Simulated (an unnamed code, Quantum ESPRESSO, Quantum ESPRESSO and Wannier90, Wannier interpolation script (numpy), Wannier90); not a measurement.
# NaTiO2: anomalous Hall and Nernst conductivities from Wannier functions

Aim: the intrinsic anomalous Hall and Nernst conductivities of NaTiO2, and how far they are converged.

Main program and level: Quantum ESPRESSO and Wannier90; PBE with U = 3 eV on Ti, plane waves, spinors with spin–orbit coupling; Wannier interpolation.

## Step 1: Set-up

The structure is trigonal, space group R-3m (No. 166). Conventional cell: a = 3.013 Å, b = 3.013 Å, c = 16.197 Å, α = 90.00°, β = 90.00°, γ = 120.00°. Nearest to Na lie 6 O at 2.35 Å. Nearest to Ti lie 6 O at 2.07 Å. Nearest to O lie 3 Ti at 2.07 Å and 3 Na at 2.35 Å. Farther neighbours and most contacts between anions are not listed.

The cell is taken from the Materials Project. The cell comes from a database of computed structures and need not be a phase that has been made.

## Step 2: Self-consistent run

Anomalous and spin Hall currents need spin–orbit coupling here, so the states are spinors from the start. The run fixes the density and the energy scale for the windows of the Wannier step. With the coupling on, the direction of the moments lowers the symmetry and decides which components may be finite.

Starting order: parallel moments, majority spin along (0.00, 0.00, 1.00).

Input file scf.in:

```
&control
  calculation = 'scf', prefix = 'w', outdir = './tmp', pseudo_dir = './pseudo'
/
&system
  ibrav = 0, nat = 4, ntyp = 3
  ecutwfc = 66
  occupations = 'smearing', smearing = 'fd', degauss = 0.003675
  nbnd = 47
  noncolin = .true., lspinorb = .true.
  starting_magnetization(2) = 0.125, angle1(2) = 0.0000, angle2(2) = 0.0000
/
&electrons
  conv_thr = 1e-09, mixing_beta = 0.4, mixing_mode = 'plain', electron_maxstep = 100
/
CELL_PARAMETERS angstrom
 1.50659145 0.86983098 5.39904549
 -1.50659145 0.86983098 5.39904549
 0.00000000 -1.73966196 5.39904549
ATOMIC_SPECIES
 Na 1.0 Na.upf
 Ti 1.0 Ti.upf
 O 1.0 O.upf
ATOMIC_POSITIONS crystal
 Na 0.00000000 0.00000000 0.00000000
 Ti 0.50000000 0.50000000 0.50000000
 O 0.76380361 0.76380361 0.76380361
 O 0.23619639 0.23619639 0.23619639
K_POINTS automatic
 7 7 7 0 0 0
HUBBARD ortho-atomic
 U Ti-3d 3.0
```

Started as:

```
> OMP_NUM_THREADS=1 mpirun -n 4 pw.x -nk 4 -in scf.in > scf.out
```

The log of the run:

```text
[excerpt: banner, timings and solver notes left out]
Program PWSCF v.7.5 starts
     bravais-lattice index     =            0
     lattice parameter (alat)  =      10.7193  a.u.
     unit-cell volume          =     286.4806 (a.u.)^3
     number of atoms/cell      =            4
     number of atomic types    =            3
     number of electrons       =        33.00
     number of Kohn-Sham states=           47
     kinetic-energy cutoff     =      66.0000  Ry
     charge density cutoff     =     264.0000  Ry
     scf convergence threshold =      1.0E-09
     mixing beta               =       0.4000
     number of iterations used =            8  plain     mixing
     Exchange-correlation= PBE
                           (   1   4   3   4   0   0   0)
     Noncollinear calculation with spin-orbit
     Hubbard projectors: ortho-atomic
     Hubbard parameters of DFT+U (Dudarev formulation) in eV:
     U(Ti-3d) =  3.0000
     Internal variables: lda_plus_u =T, lda_plus_u_kind = 0
     Internal variables: orbital_resolved =F, hub_pot_fix =F, apply_U = F
     celldm(1)=  10.719281  celldm(2)=   0.000000  celldm(3)=   0.000000
     celldm(4)=   0.000000  celldm(5)=   0.000000  celldm(6)=   0.000000
     crystal axes: (cart. coord. in units of alat)
               a(1) = (   0.265600   0.153344   0.951810 )
               a(2) = (  -0.265600   0.153344   0.951810 )
               a(3) = (   0.000000  -0.306689   0.951810 )
     reciprocal axes: (cart. coord. in units 2 pi/alat)
               b(1) = (  1.882527  1.086878  0.350210 )
               b(2) = ( -1.882527  1.086878  0.350210 )
               b(3) = (  0.000000 -2.173755  0.350210 )
     PseudoPot. # 1 for Na read from file:
     ./pseudo/Na.upf
     Pseudo is Norm-conserving, Zval =  9.0
     Generated using ONCVPSP code by D. R. Hamann
     PseudoPot. # 2 for Ti read from file:
     ./pseudo/Ti.upf
     Pseudo is Norm-conserving + core correction, Zval = 12.0
     Generated using ONCVPSP code by D. R. Hamann
     PseudoPot. # 3 for O  read from file:
     ./pseudo/O.upf
     Pseudo is Norm-conserving + core correction, Zval =  6.0
     Generated using ONCVPSP code by D. R. Hamann
     atomic species   valence    mass     pseudopotential
     Na                9.00     1.00000     Na( 1.00)
     Ti               12.00     1.00000     Ti( 1.00)
[... cut ...]
    -7.8031  -7.7946  -7.4632  -7.4621   4.7940   5.0560   5.4086   5.5790
     6.3066   6.3836   6.4613   6.4903   7.4048   7.5475   7.5995   7.6060
    10.8719  11.9911  12.9065  13.0746  14.1651  14.3180  14.5394  14.8036
    15.2045  15.7053  17.1743  17.3642  18.8478  19.2000  21.7295
          k = 0.0000 0.0000 0.4503 (  2633 PWs)   bands (ev):
   -47.2766 -46.3435 -40.8074 -40.8072 -23.7181 -23.6638 -23.1143 -22.6598
   -22.4997 -22.1390 -12.8603 -12.8596 -12.6696 -12.6689 -12.5973 -12.5968
    -8.3541  -8.3351  -7.4971  -7.4927   4.9982   5.2071   6.1814   6.1915
     6.3109   6.3243   6.5663   6.5702   8.0918   8.1177   8.1212   8.1469
    11.0059  11.0353  12.8899  13.7206  13.7255  13.7343  15.1438  15.1478
    15.4497  15.5529  15.5558  15.5918  16.5160  16.8533  19.2257
          k = 0.0000 1.8632 0.1501 (  2606 PWs)   bands (ev):
   -47.2661 -46.3329 -40.8030 -40.8025 -23.7122 -23.7014 -23.1685 -22.6440
   -22.5543 -22.1939 -12.8528 -12.8522 -12.6853 -12.6845 -12.6205 -12.6200
    -8.1711  -8.1537  -7.5027  -7.4988   5.2243   5.4091   5.4236   5.5551
     6.2845   6.3877   7.2647   7.3224   7.3321   7.3978   7.8106   7.9006
    11.0311  11.3861  12.9702  13.4481  13.9227  14.0063  14.3068  14.6608
    15.1454  15.5723  16.6514  16.8176  17.0517  17.4231  20.1377
     the Fermi energy is    11.4862 ev
!    total energy              =    -276.47001927 Ry
     estimated scf accuracy    <          3.1E-10 Ry
     smearing contrib. (-TS)   =      -0.00062899 Ry
     internal energy E=F+TS    =    -276.46939029 Ry
     The total energy is F=E-TS. E is the sum of the following terms:
     one-electron contribution =    -107.04411265 Ry
     hartree contribution      =      69.43851751 Ry
     xc contribution           =     -48.23546540 Ry
     ewald contribution        =    -190.80328423 Ry
     Hubbard energy            =       0.17495448 Ry
     total magnetization       =    -0.00    -0.00     1.00 Bohr mag/cell
     absolute magnetization    =     1.09 Bohr mag/cell
     convergence has been achieved in  18 iterations
     XML data file, charge density, pseudopotentials, collected wavefunctions
     Called by init_run:
     Called by electrons:
     Called by c_bands:
     Called by *egterg:
     Called by h_psi:
                                        0.00s GPU  (     640 calls)
     General routines
     Parallel routines
     Hubbard U routines
=------------------------------------------------------------------------------=
   JOB DONE.
=------------------------------------------------------------------------------=
=------------------------------------------------------------------------------=
   JOB DONE.
=------------------------------------------------------------------------------=
```

The job ended after 3.9 min (4 MPI ranks of Arm Neoverse V1, shared host).

This step gave:

```yaml
fermi_energy: 11.49 eV
magnetization: 0, 0, 1 μB
absolute_magnetization: 1.09 μB
```

Spin moment in the sphere by atom:

```tsv
atom	x (μB)	y (μB)	z (μB)	size
Na1	0.000	0.000	0.001	0.001
Ti2	0.000	0.000	0.703	0.703
O3	0.000	0.000	-0.015	0.015
O4	0.000	0.000	-0.015	0.015
```

The run ends ferromagnetic, in the typed pattern.

## Step 3: Reference path

A path that lies mostly off the mesh serves as the test of the interpolation.

Input file bands.in:

```
&control
  calculation = 'bands', prefix = 'w', outdir = './tmp', pseudo_dir = './pseudo', verbosity = 'low'
/
&system
  ibrav = 0, nat = 4, ntyp = 3
  ecutwfc = 66
  occupations = 'smearing', smearing = 'fd', degauss = 0.003675
  nbnd = 47
  noncolin = .true., lspinorb = .true.
  starting_magnetization(2) = 0.125, angle1(2) = 0.0000, angle2(2) = 0.0000
/
&electrons
  conv_thr = 1e-09, mixing_beta = 0.4, mixing_mode = 'plain', electron_maxstep = 100, diago_full_acc = .true.
/
CELL_PARAMETERS angstrom
 1.50659145 0.86983098 5.39904549
 -1.50659145 0.86983098 5.39904549
 0.00000000 -1.73966196 5.39904549
ATOMIC_SPECIES
 Na 1.0 Na.upf
 Ti 1.0 Ti.upf
 O 1.0 O.upf
ATOMIC_POSITIONS crystal
 Na 0.00000000 0.00000000 0.00000000
 Ti 0.50000000 0.50000000 0.50000000
 O 0.76380361 0.76380361 0.76380361
 O 0.23619639 0.23619639 0.23619639
K_POINTS crystal_b
6
 0.00000000 0.00000000 0.00000000 10
 0.50000000 0.50000000 0.50000000 10
 0.81602941 0.18397059 0.50000000 10
 0.50000000 -0.18397059 0.18397059 10
 0.50000000 -0.00000000 -0.00000000 10
 0.00000000 0.00000000 0.00000000 10
HUBBARD ortho-atomic
 U Ti-3d 3.0
```

Started as:

```
> OMP_NUM_THREADS=1 mpirun -n 4 pw.x -nk 4 -in bands.in > bands.out
```

The log of the run:

```text
[excerpt: banner, timings and solver notes left out]
[banner, memory and clock lines left out]
     bravais-lattice index     =            0
     lattice parameter (alat)  =      10.7193  a.u.
     unit-cell volume          =     286.4806 (a.u.)^3
     number of atoms/cell      =            4
     number of atomic types    =            3
     number of electrons       =        33.00
     number of Kohn-Sham states=           47
     kinetic-energy cutoff     =      66.0000  Ry
     charge density cutoff     =     264.0000  Ry
     Exchange-correlation= PBE
[...]
k = 0.0000 0.0000 0.0000 (  2619 PWs)   bands (ev):
   -47.2752 -46.3417 -40.8058 -40.8052 -23.7187 -23.6639 -23.1143 -22.6605
   -22.4998 -22.1390 -12.8446 -12.8437 -12.6622 -12.6619 -12.5960 -12.5957
    -8.5714  -8.5516  -7.2725  -7.2657   4.2948   4.4806   6.1451   6.1553
     6.2722   6.2856   7.7250   7.7425   8.1590   8.1853   8.1882   8.2144
    10.9975  11.0266  12.8253  13.6401  13.7089  13.7142  13.7938  14.0747
    15.1002  15.1043  15.5120  15.5147  17.6407  18.0002  19.7638
     XML data file, pseudopotentials, collected wavefunctions
                                        0.00s GPU  (     416 calls)
     Hubbard U routines
     Hubbard U routines
```

Run time: 98 s. Hardware: 4 MPI ranks.

## Step 4: Non-self-consistent run

This interface needs every point of a uniform mesh, without symmetry, and many empty states for the outer window.

Input file nscf.in:

```
&control
  calculation = 'nscf', prefix = 'w', outdir = './tmp', pseudo_dir = './pseudo', verbosity = 'low'
/
&system
  ibrav = 0, nat = 4, ntyp = 3
  ecutwfc = 66
  occupations = 'smearing', smearing = 'fd', degauss = 0.003675
  nbnd = 60
  noncolin = .true., lspinorb = .true.
  starting_magnetization(2) = 0.125, angle1(2) = 0.0000, angle2(2) = 0.0000
  nosym = .true., noinv = .true.
/
&electrons
  conv_thr = 1e-09, mixing_beta = 0.4, mixing_mode = 'plain', electron_maxstep = 100, diago_full_acc = .true.
/
CELL_PARAMETERS angstrom
 1.50659145 0.86983098 5.39904549
 -1.50659145 0.86983098 5.39904549
 0.00000000 -1.73966196 5.39904549
ATOMIC_SPECIES
 Na 1.0 Na.upf
 Ti 1.0 Ti.upf
 O 1.0 O.upf
ATOMIC_POSITIONS crystal
 Na 0.00000000 0.00000000 0.00000000
 Ti 0.50000000 0.50000000 0.50000000
 O 0.76380361 0.76380361 0.76380361
 O 0.23619639 0.23619639 0.23619639
K_POINTS crystal
64
 0.0000000000 0.0000000000 0.0000000000 0.01562500
 0.0000000000 0.0000000000 0.2500000000 0.01562500
 0.0000000000 0.0000000000 0.5000000000 0.01562500
 ... (the rest of the uniform mesh)
HUBBARD ortho-atomic
 U Ti-3d 3.0
```

Started as:

```
> OMP_NUM_THREADS=1 mpirun -n 4 pw.x -nk 4 -in nscf.in > nscf.out
```

The log of the run:

```text
[excerpt: banner, timings and solver notes left out]
[banner, memory and clock lines left out]
     bravais-lattice index     =            0
     lattice parameter (alat)  =      10.7193  a.u.
     unit-cell volume          =     286.4806 (a.u.)^3
     number of atoms/cell      =            4
     number of atomic types    =            3
     number of electrons       =        33.00
     number of Kohn-Sham states=           60
     kinetic-energy cutoff     =      66.0000  Ry
     charge density cutoff     =     264.0000  Ry
[...]
6.2925   6.3059   7.1767   7.1792   8.1252   8.1513   8.1546   8.1805
    11.0028  11.0321  12.8815  13.7160  13.7211  13.7346  14.4589  14.6646
    15.1250  15.1290  15.5355  15.5383  17.2885  17.6088  19.4281  19.7760
    25.6359  26.0219  27.0065  27.0390  27.2917  27.3182  28.7995  28.8180
    29.0290  29.0502  29.2021  29.5681
     the Fermi energy is    11.7862 ev
     (compare with:    11.4862 eV, computed in scf)
     XML data file, pseudopotentials, collected wavefunctions
                                        0.00s GPU  (     563 calls)
     Hubbard U routines
     Hubbard U routines
```

Wall time 2.7 min (4 MPI ranks).

## Step 5: The interface to Wannier90

Overlaps between neighbouring points give spreads and the position operator; the spin matrices serve the spin current.

Input file pw2wan.in:

```
&inputpp
  outdir = './tmp', prefix = 'w', seedname = 'w'
  write_mmn = .true., write_amn = .true., write_spn = .true., spn_formatted = .true.
/
```

Started as:

```
> OMP_NUM_THREADS=1 mpirun -n 4 pw2wannier90.x -in pw2wan.in > pw2wannier90.out
```

The log of the run:

```text
[excerpt: banner, timings and solver notes left out]
[banner, memory and clock lines left out]
     Reading nscf_save data
     ./tmp/w.save/
     IMPORTANT: XC functional enforced from input :
     Exchange-correlation= PBE
                           (   1   4   3   4   0   0   0)
     Any further DFT definition will be discarded
     Please, verify this is what you really want
     Check: negative core charge=   -0.000014
     Reading collected, re-writing distributed wavefunctions
      Spin CASE ( non-collinear )
  Wannier mode is: standalone
  -----------------
[...]
0.000000    0.000000    1.427715  0  1  1    1.000000
[... cut ...]
  *** Compute  A projections
  Number of local k points =       64
  AMN calculated
  ---------------
  *** Compute  M
  ---------------
  Number of local k points =       64
  MMN calculated
  ------------------
  *** Compute  Spin
  ------------------
  Number of local k points =       64
  SPIN calculated
  *** Orbital terms are not computed
  *** SHC terms are not computed
  ----------------
  *** Write bands
  ----------------
  *** Plot info is not printed
  *** Parity info is not printed
  ------------
  *** Stop pp
  ------------
     Internal routines:
     Internal routines:
```

Run time: 31 s. Hardware: 4 MPI ranks.

## Step 6: Wannier90

The subspace is chosen for smoothness across the zone with the frozen states kept; with no localisation steps the functions are the projections of the trial orbitals on that subspace.

Input file w.win:

```
num_wann = 28
num_bands = 44
exclude_bands = 1-16
dis_win_max = 28.26
dis_froz_max = 13.49
dis_num_iter = 40
dis_conv_tol = 1e-7
dis_mix_ratio = 0.8
num_iter = 0
conv_tol = 1e-6
conv_window = 4
num_print_cycles = 50
guiding_centres = true
spinors = true
spn_formatted = true
write_u_matrices = true
begin projections
f=0.500000,0.500000,0.500000:s;d
f=0.763804,0.763804,0.763804:s;p
f=0.236196,0.236196,0.236196:s;p
end projections
begin unit_cell_cart
ang
 1.50659145 0.86983098 5.39904549
 -1.50659145 0.86983098 5.39904549
 0.00000000 -1.73966196 5.39904549
end unit_cell_cart
begin atoms_frac
Na 0.00000000 0.00000000 0.00000000
Ti 0.50000000 0.50000000 0.50000000
O 0.76380361 0.76380361 0.76380361
O 0.23619639 0.23619639 0.23619639
end atoms_frac
mp_grid = 4 4 4
begin kpoints
 0.0000000000 0.0000000000 0.0000000000
 0.0000000000 0.0000000000 0.2500000000
 0.0000000000 0.0000000000 0.5000000000
 ... (the rest of the uniform mesh)
end kpoints
```

Started as:

```
> OMP_NUM_THREADS=1 mpirun -n 4 wannier90.x w > wannier90.out
```

The log of the run:

```text
[excerpt: banners, tables of k-points and intermediate centres left out]
                                    SYSTEM
                                    ------
                              Lattice Vectors (Ang)
                    a_1     1.506591   0.869831   5.399045
                    a_2    -1.506591   0.869831   5.399045
                    a_3     0.000000  -1.739662   5.399045
                   Unit Cell Volume:      42.45204  (Ang^3)
                        Reciprocal-Space Vectors (Ang^-1)
                    b_1     2.085232   1.203909   0.387920
                    b_2    -2.085232   1.203909   0.387920
                    b_3     0.000000  -2.407818   0.387920
 *----------------------------------------------------------------------------*
 |   Site       Fractional Coordinate          Cartesian Coordinate (Ang)     |
 +----------------------------------------------------------------------------+
 | na   1   0.00000   0.00000   0.00000   |    0.00000   0.00000   0.00000    |
 | ti   1   0.50000   0.50000   0.50000   |    0.00000   0.00000   8.09857    |
 | o    1   0.76380   0.76380   0.76380   |    0.00000  -0.00000  12.37143    |
 | o    2   0.23620   0.23620   0.23620   |    0.00000   0.00000   3.82571    |
 *----------------------------------------------------------------------------*
[... cut ...]
  WF centre and spread   10  ( -0.000000, -0.000000,  8.098568 )     0.71253494
  WF centre and spread   11  ( -0.000000, -0.000000,  8.098568 )     0.71938864
  WF centre and spread   12  (  0.000000, -0.000000,  8.098568 )     0.71253494
  WF centre and spread   13  (  0.000000,  0.000000, 12.370833 )     0.58528460
  WF centre and spread   14  (  0.000000,  0.000000, 12.371660 )     0.58662681
  WF centre and spread   15  ( -0.000000, -0.000000, 12.330849 )     0.75757314
  WF centre and spread   16  ( -0.000000, -0.000000, 12.335143 )     0.74911668
  WF centre and spread   17  ( -0.000000, -0.005624, 12.366008 )     0.68742298
  WF centre and spread   18  ( -0.000000, -0.007282, 12.365608 )     0.68271653
  WF centre and spread   19  (  0.000000,  0.005774, 12.366008 )     0.68742304
  WF centre and spread   20  (  0.000000,  0.007471, 12.365607 )     0.68271680
  WF centre and spread   21  ( -0.000000, -0.000000,  3.826304 )     0.58528460
  WF centre and spread   22  ( -0.000000, -0.000000,  3.825476 )     0.58662681
  WF centre and spread   23  (  0.000000,  0.000000,  3.866287 )     0.75757314
  WF centre and spread   24  ( -0.000000,  0.000000,  3.861993 )     0.74911668
  WF centre and spread   25  ( -0.000000,  0.005624,  3.831128 )     0.68742299
  WF centre and spread   26  ( -0.000000,  0.007282,  3.831529 )     0.68271654
  WF centre and spread   27  ( -0.000000, -0.005774,  3.831129 )     0.68742304
  WF centre and spread   28  ( -0.000000, -0.007471,  3.831529 )     0.68271680
  Sum of centres and spreads ( -0.000000, -0.000000,226.759911 )    23.21620528
         Spreads (Ang^2)       Omega I      =    18.608688353
        ================       Omega D      =     0.003434575
                               Omega OD     =     4.604082355
    Final Spread (Ang^2)       Omega Total  =    23.216205283
 Writing checkpoint file w.chk... done
 *---------------------------------------------------------------------------*
 |                               PLOTTING                                    |
 *---------------------------------------------------------------------------*
 *===========================================================================*
 *===========================================================================*
 All done: wannier90 exiting
```

Wannier90's subspace iteration was stopped at its cap, which is common practice; the check of the interpolation is the first test of the model.

Read from the output:

```
gauge-invariant spread : 18.61 Å²
diagonal spread        : 0.003435 Å²
off-diagonal spread    : 4.604 Å²
total spread           : 23.22 Å²
```

(Part 1 of 3 ends here.)

[Logs and program files are shortened in this print: banners, set-up blocks, solver, clock and traceback lines can be left out without a mark of their own.]

[Logs are printed without paths, hosts, clocks, repeated set-up lines and the standing remarks that a program may print on its own settings, such as how far it seeks lower states.]

[Hosts, paths, dates, database ids (printed as entryN), source tags and the programs' standing remarks are cut or masked in the printed files.]

[Where a cell is said to come from a database of computed structures, the database is the Materials Project.]

[Lattice constants of own cells that a recipe calls measured were typed without a cited source.]
